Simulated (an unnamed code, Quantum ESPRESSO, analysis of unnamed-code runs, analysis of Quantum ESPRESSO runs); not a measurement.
# Reproducing a measured charge-transition level: Mn on a Ga site in GaAs (Quantum ESPRESSO), part 2 of 4

Subject: Mn on a Ga site in GaAs. Wanted: its charge-transition level, in one set-up (QE: PBE, GBRV 1.5 PBE, 32-site cell, PBE lattice, k: the single point 1/4 1/4 1/4 then 2x2x2 shifted, start relaxed with the unnamed code). The model is a cell of 32 host atoms with 1 Ga taken out and 1 Mn put in. The level is the Fermi energy at which two charge states have equal formation energy, after a correction for the images of the charge. Other potentials or another program check that the number doesn't hang on one set of files.

Quantum ESPRESSO 7.5; QE: PBE, GBRV 1.5 PBE, 32-site cell, PBE lattice, k: the single point 1/4 1/4 1/4 then 2x2x2 shifted, start relaxed with the unnamed code.

So far: Starting point; Relaxation, charge 0.

## (3) Single point, charge 0

The relaxed structure is kept, and the final numbers are taken at the final level and k-points.

This step: Quantum ESPRESSO plane-wave DFT, PBE, GBRV 1.5 PBE potentials; single point of a defect supercell.

The input, pw.in:

```
&CONTROL
  calculation = 'scf'
  prefix = 'pwscf'
  outdir = './tmp'
  pseudo_dir = './pseudo'
  tprnfor = .true.
  disk_io = 'low'
/
&SYSTEM
  ibrav = 0
  nat = 32
  ntyp = 3
  ecutwfc = 45
  ecutrho = 360
  nbnd = 196
  occupations = 'smearing'
  smearing = 'fd'
  degauss = 0.00073499
  nspin = 2
  starting_magnetization(1) = 0.0263
  starting_magnetization(2) = 0.0333
  starting_magnetization(3) = 0.1
  tot_magnetization = 4
  nosym = .true.
/
&ELECTRONS
  conv_thr = 3d-08
  electron_maxstep = 100
  mixing_beta = 0.3
/
ATOMIC_SPECIES
Ga    69.7230 ga_pbe_v1.4.uspp.F.UPF
Mn    54.9380 mn_pbe_v1.5.uspp.F.UPF
As    74.9216 as_pbe_v1.uspp.F.UPF
CELL_PARAMETERS angstrom
  -5.7369015769    5.7369015769   -5.7369015769
   5.7369015769    5.7369015769    5.7369015769
   5.7369015769   -5.7369015769   -5.7369015769
ATOMIC_POSITIONS crystal
Ga     0.0045494566    0.0033686111    0.0020753611
Ga    -0.0019518424    0.2472307855    0.7434761967
Ga     0.0030320746    0.5018765523    0.4989421229
[... 3 atom lines left out ...]
Mn     0.2500835938    0.4990736922    0.2504967753
Ga     0.2477506162    0.7453428434    0.0004820813
Ga     0.4977049028   -0.0048669892    0.5005964197
[... 1 atom line left out ...]
Ga     0.4961040443    0.4967097262    0.0005608342
[... 2 atom lines left out ...]
Ga     0.7544936174    0.2535630101    0.0018852092
[... 1 atom line left out ...]
Ga     0.7462518810    0.7468911969    0.5005605846
[... 2 atom lines left out ...]
As     0.0058348150    0.5074291823    0.2502658343
[... 2 atom lines left out ...]
As     0.2580201471    0.2547013731    0.2502975617
As     0.2421738620    0.4916139138   -0.0017429301
[... 4 atom lines left out ...]
As     0.4945483278    0.7438181419    0.5026318845
[... 3 atom lines left out ...]
As     0.7452381461    0.7488938866    0.2504769693
K_POINTS automatic
2 2 2 1 1 1
```

The input, pp_potential.in:

```
&INPUTPP
  prefix = 'pwscf'
  outdir = './tmp'
  filplot = 'potential.dat'
  plot_num = 11
/
&PLOT
  nfile = 1
  filepp(1) = 'potential.dat'
  iflag = 3
  output_format = 6
  fileout = 'potential.cube'
/
```

Run with:

```console
$ OMP_NUM_THREADS=1 mpirun -n 8 pw.x -nk 2 -in pw.in > pw.out
$ OMP_NUM_THREADS=1 mpirun -n 8 pp.x -in pp_potential.in > pp_potential.out
```

Output:

```text
[banner, memory and clock lines left out]
          URL

     one sub-group per band group will be used

     bravais-lattice index     =            0
     lattice parameter (alat)  =      18.7775  a.u.
     unit-cell volume          =    5096.6967 (a.u.)^3
     number of atoms/cell      =           32
     number of atomic types    =            3
     number of electrons       =       380.00 (up: 192.00, down: 188.00)
     number of Kohn-Sham states=          196
     kinetic-energy cutoff     =      45.0000  Ry
     charge density cutoff     =     360.0000  Ry
     scf convergence threshold =      3.0E-08
     mixing beta               =       0.3000
     number of iterations used =            8  plain     mixing
     Exchange-correlation= SLA  PW   PBE  PBE
                           (   1   4   3   4   0   0   0)

     celldm(1)=  18.777462  celldm(2)=   0.000000  celldm(3)=   0.000000
     celldm(4)=   0.000000  celldm(5)=   0.000000  celldm(6)=   0.000000

     crystal axes: (cart. coord. in units of alat)
               a(1) = (  -0.577350   0.577350  -0.577350 )
               a(2) = (   0.577350   0.577350   0.577350 )
               a(3) = (   0.577350  -0.577350  -0.577350 )

     reciprocal axes: (cart. coord. in units 2 pi/alat)
               b(1) = (  0.000000  0.866025 -0.866025 )
               b(2) = (  0.866025  0.866025 -0.000000 )
               b(3) = (  0.866025  0.000000 -0.866025 )

     PseudoPot. # 1 for Ga read from file:
     ga_pbe_v1.4.uspp.F.UPF
     Pseudo is Ultrasoft + core correction, Zval = 19.0
     Generated by new atomic code, or converted to UPF format
     Using radial grid of  871 points,  6 beta functions with:
                l(1) =   0
                l(2) =   0
                l(3) =   1
                l(4) =   1
                l(5) =   2
                l(6) =   2
     Q(r) pseudized with  8 coefficients,  rinner =    1.250   1.250   1.250
                                                       1.250   1.250

     PseudoPot. # 2 for Mn read from file:
     mn_pbe_v1.5.uspp.F.UPF
     Pseudo is Ultrasoft + core correction, Zval = 15.0
     Generated by new atomic code, or converted to UPF format
     Using radial grid of  859 points,  6 beta functions with:
                l(1) =   0
                l(2) =   0
                l(3) =   1
                l(4) =   1
[...]
Q(r) pseudized with  8 coefficients,  rinner =    0.950   0.950   0.950
                                                       0.950   0.950

     PseudoPot. # 3 for As read from file:
     as_pbe_v1.uspp.F.UPF
     Pseudo is Ultrasoft + core correction, Zval =  5.0
     Generated by new atomic code, or converted to UPF format
     Using radial grid of  875 points,  6 beta functions with:
[...]
l(2) =   0
                l(3) =   1
                l(4) =   1
                l(5) =   2
                l(6) =   2
     Q(r) pseudized with  8 coefficients,  rinner =    1.300   1.300   1.300
                                                       1.300   1.300

     atomic species   valence    mass     pseudopotential
     Ga               19.00    69.72300     Ga( 1.00)
     Mn               15.00    54.93800     Mn( 1.00)
     As                5.00    74.92160     As( 1.00)

     Starting magnetic structure
     atomic species   magnetization
     Ga              0.026
     Mn              0.033
     As              0.100

     No symmetry found

   Cartesian axes

     site n.     atom                  positions (alat units)
         1        Ga     tau(   1) = (   0.0005164   0.0033733  -0.0018800  )
         2        Ga     tau(   2) = (   0.5731118  -0.2876343  -0.2853805  )
         3        Ga     tau(   3) = (   0.5760724   0.0034448  -0.0000564  )
         4        Ga     tau(   4) = (   0.5811942   0.2870098   0.2920347  )
         5        Ga     tau(   5) = (   0.2884050  -0.2892730  -0.5780521  )
         6        Ga     tau(   6) = (   0.2873933   0.0034940  -0.2886538  )
         7        Mn     tau(   7) = (   0.2883789   0.2879018  -0.0008699  )
         8        Ga     tau(   8) = (   0.2875633   0.5730844   0.2870067  )
         9        Ga     tau(   9) = (  -0.0011405  -0.0044794  -0.5791795  )
        10        Ga     tau(  10) = (  -0.0043303   0.2867463  -0.2935624  )
        11        Ga     tau(  11) = (   0.0006735   0.5728775   0.0000259  )
        12        Ga     tau(  12) = (   0.5812422   0.2899184  -0.2934897  )
        13        Ga     tau(  13) = (  -0.2889407   0.2881198  -0.5780299  )
        14        Ga     tau(  14) = (  -0.2881240   0.5809133  -0.2903008  )
        15        Ga     tau(  15) = (   0.2884482   0.2880748  -0.5781275  )
        16        Ga     tau(  16) = (   0.2893679   0.5730678  -0.2886297  )
        17        As     tau(  17) = (   0.4320436  -0.4334175  -0.4324951  )
        18        As     tau(  18) = (   0.4299879  -0.1416018  -0.1425120  )
        19        As     tau(  19) = (   0.4340867   0.1518421   0.1451046  )
        20        As     tau(  20) = (   0.4339115   0.4324803   0.4331162  )
        21        As     tau(  21) = (   0.1449362  -0.1448633  -0.4325228  )
        22        As     tau(  22) = (   0.1425933   0.1515105  -0.1464255  )
[...]
absolute magnetization    =     4.59 Bohr mag/cell

     iteration # 22     ecut=    45.00 Ry     beta= 0.30
     Davidson diagonalization with overlap
     ethr =  2.10E-10,  avg # of iterations =  4.1

     negative rho (up, down):  0.000E+00 1.006E-04

     total energy              =   -7086.41927447 Ry
     estimated scf accuracy    <       0.00000014 Ry

     total magnetization       =     4.00 Bohr mag/cell
     absolute magnetization    =     4.59 Bohr mag/cell

     iteration # 23     ecut=    45.00 Ry     beta= 0.30
     Davidson diagonalization with overlap
     ethr =  3.57E-11,  avg # of iterations =  4.8

     negative rho (up, down):  0.000E+00 1.007E-04

     total energy              =   -7086.41927455 Ry
     estimated scf accuracy    <       0.00000005 Ry

     total magnetization       =     4.00 Bohr mag/cell
     absolute magnetization    =     4.59 Bohr mag/cell

     iteration # 24     ecut=    45.00 Ry     beta= 0.30
     Davidson diagonalization with overlap
     ethr =  1.26E-11,  avg # of iterations =  3.2

     negative rho (up, down):  0.000E+00 1.006E-04

     Magnetic moment per site  (integrated on atomic sphere of radius R)
     atom   1 (R=0.102)  charge= 17.0431  magn=  0.0062
     atom   2 (R=0.102)  charge= 17.0514  magn=  0.0074
     atom   3 (R=0.102)  charge= 17.0419  magn=  0.0061
     atom   4 (R=0.102)  charge= 17.0515  magn=  0.0075
     atom   5 (R=0.102)  charge= 17.0477  magn=  0.0022
     atom   6 (R=0.102)  charge= 17.0427  magn=  0.0062
     atom   7 (R=0.102)  charge= 13.0782  magn=  3.5548
     atom   8 (R=0.102)  charge= 17.0427  magn=  0.0062
     atom   9 (R=0.102)  charge= 17.0431  magn=  0.0062
     atom  10 (R=0.102)  charge= 17.0514  magn=  0.0074
[...]
atom  28 (R=0.102)  charge=  2.7265  magn= -0.0370
     atom  29 (R=0.102)  charge=  2.7208  magn=  0.0027
     atom  30 (R=0.102)  charge=  2.7157  magn= -0.0019
     atom  31 (R=0.102)  charge=  2.7147  magn= -0.0023
     atom  32 (R=0.102)  charge=  2.7207  magn=  0.0026

     End of self-consistent calculation

 ------ SPIN UP ------------

          k = 0.4330 0.4330-0.4330 ( 25972 PWs)   bands (ev):

   -87.5433 -87.5432 -87.5430 -87.5430 -87.5429 -87.5427 -87.5427 -87.5426
   -87.5399 -87.5399 -87.5399 -87.5398 -87.5398 -87.5397 -87.5396 -87.5396
   -87.5391 -87.5390 -87.5389 -87.5388 -87.5388 -87.5387 -87.5385 -87.5385
   -87.5325 -87.5323 -87.5315 -87.5313 -87.5313 -87.5311 -87.5304 -87.5302
   -87.5299 -87.5298 -87.5296 -87.5294 -87.5290 -87.5288 -87.5285 -87.5279
   -87.5258 -87.5258 -87.5251 -87.5247 -87.5226 -74.5294 -43.2739 -43.2634
   -43.2619  -8.0233  -8.0232  -8.0229  -8.0209  -8.0202  -8.0201  -8.0199
    -8.0184  -8.0183  -8.0019  -8.0012  -8.0012  -7.9779  -7.9717  -7.9694
    -7.9694  -7.9340  -7.9336  -7.9336  -7.9333  -7.9318  -7.9296  -7.9293
    -7.9292  -7.9192  -7.9192  -7.9184  -7.9176  -7.9173  -7.9158  -7.9158
[...]
6.8544   8.0782   8.0785   8.1030

          k = 0.0000 0.4330 0.0000 ( 26027 PWs)   bands (ev):

[...]
6.5645   8.3557   8.7281   8.7985

          k = 0.0000 0.0000-0.4330 ( 26027 PWs)   bands (ev):

[...]
6.7125   8.3310   8.7124   8.7497

          k =-0.4330 0.0000 0.0000 ( 26027 PWs)   bands (ev):

[...]
6.7126   8.3312   8.7122   8.7497

 ------ SPIN DOWN ----------

          k = 0.4330 0.4330-0.4330 ( 25972 PWs)   bands (ev):

[...]
8.0794   8.2508   8.2569   8.2573

          k = 0.0000 0.4330 0.0000 ( 26027 PWs)   bands (ev):

[...]
8.0939   8.4620   8.7806   8.8315

          k = 0.0000 0.0000-0.4330 ( 26027 PWs)   bands (ev):

[...]
8.0963   8.4468   8.7759   8.8011

          k =-0.4330 0.0000 0.0000 ( 26027 PWs)   bands (ev):

[...]
2.1137   2.1154   3.0691   3.1339   3.2035   3.2188   3.2883   3.7450
     3.8845   3.9103   3.9238   4.3921   4.4211   4.4251   4.4494   4.4525
     4.4711   4.5050   4.5061   4.5385   4.5514   4.5881   4.6948   4.7137
     4.7232   5.0684   5.4235   5.4552   5.4663   5.5001   5.5742   5.6012
     5.6093   5.6385   6.0173   6.0597   7.6564   7.8070   7.8411   8.0590
     8.0965   8.4469   8.7756   8.8013

     the spin up/dw Fermi energies are     6.7005    7.4225 ev

!    total energy              =   -7086.41927457 Ry
     estimated scf accuracy    <          7.3E-09 Ry
     smearing contrib. (-TS)   =      -0.00041257 Ry
     internal energy E=F+TS    =   -7086.41886200 Ry

     The total energy is F=E-TS. E is the sum of the following terms:
     one-electron contribution =   -6343.14322495 Ry
     hartree contribution      =    3289.27965333 Ry
     xc contribution           =   -1259.74188837 Ry
     ewald contribution        =   -2772.81340202 Ry

     total magnetization       =     4.00 Bohr mag/cell
     absolute magnetization    =     4.59 Bohr mag/cell

     convergence has been achieved in  24 iterations

     negative rho (up, down):  0.000E+00 1.006E-04

     Forces acting on atoms (cartesian axes, Ry/au):

     atom    1 type  1   force =    -0.00031974   -0.00027877   -0.00055223
     atom    2 type  1   force =    -0.00070808   -0.00288187    0.00059398
     atom    3 type  1   force =     0.00036064   -0.00017562    0.00165726
     atom    4 type  1   force =     0.00055459    0.00264289    0.00063966
     atom    5 type  1   force =     0.00013277    0.00019538   -0.00002434
     atom    6 type  1   force =    -0.00081373   -0.00029713   -0.00014580
     atom    7 type  2   force =     0.00006693    0.00035031    0.00020744
     atom    8 type  1   force =    -0.00104246    0.00025596    0.00043386
     atom    9 type  1   force =     0.00047735    0.00043313   -0.00056385
     atom   10 type  1   force =    -0.00042588    0.00296455   -0.00042122
[...]
atom   28 type  3   force =    -0.00184752    0.00574755    0.00088867
     atom   29 type  3   force =    -0.00091018    0.00068867    0.00087176
     atom   30 type  3   force =    -0.00082958   -0.00006784   -0.00010796
     atom   31 type  3   force =    -0.00097194    0.00012471   -0.00026354
     atom   32 type  3   force =    -0.00102396   -0.00064353   -0.00095714

     Total force =     0.014943     Total SCF correction =     0.000255
```

This step gave:

| Quantity | Value |
| --- | --- |
| total moment | 4.000 μB |
| integral of the absolute spin density | 4.592 μB |

(Part 2 of 4 ends here.)

[Logs are printed without paths, hosts, clocks, repeated set-up lines and the standing remarks that a program may print on its own settings, such as how far it seeks lower states.]

[Hosts, paths, dates, database ids (printed as entryN), source tags and the programs' standing remarks are cut or masked in the printed files.]

[For some hosts the program warned that the k-mesh of the response run may be too coarse for force constants and the static dielectric constant; such warnings are not shown here.]
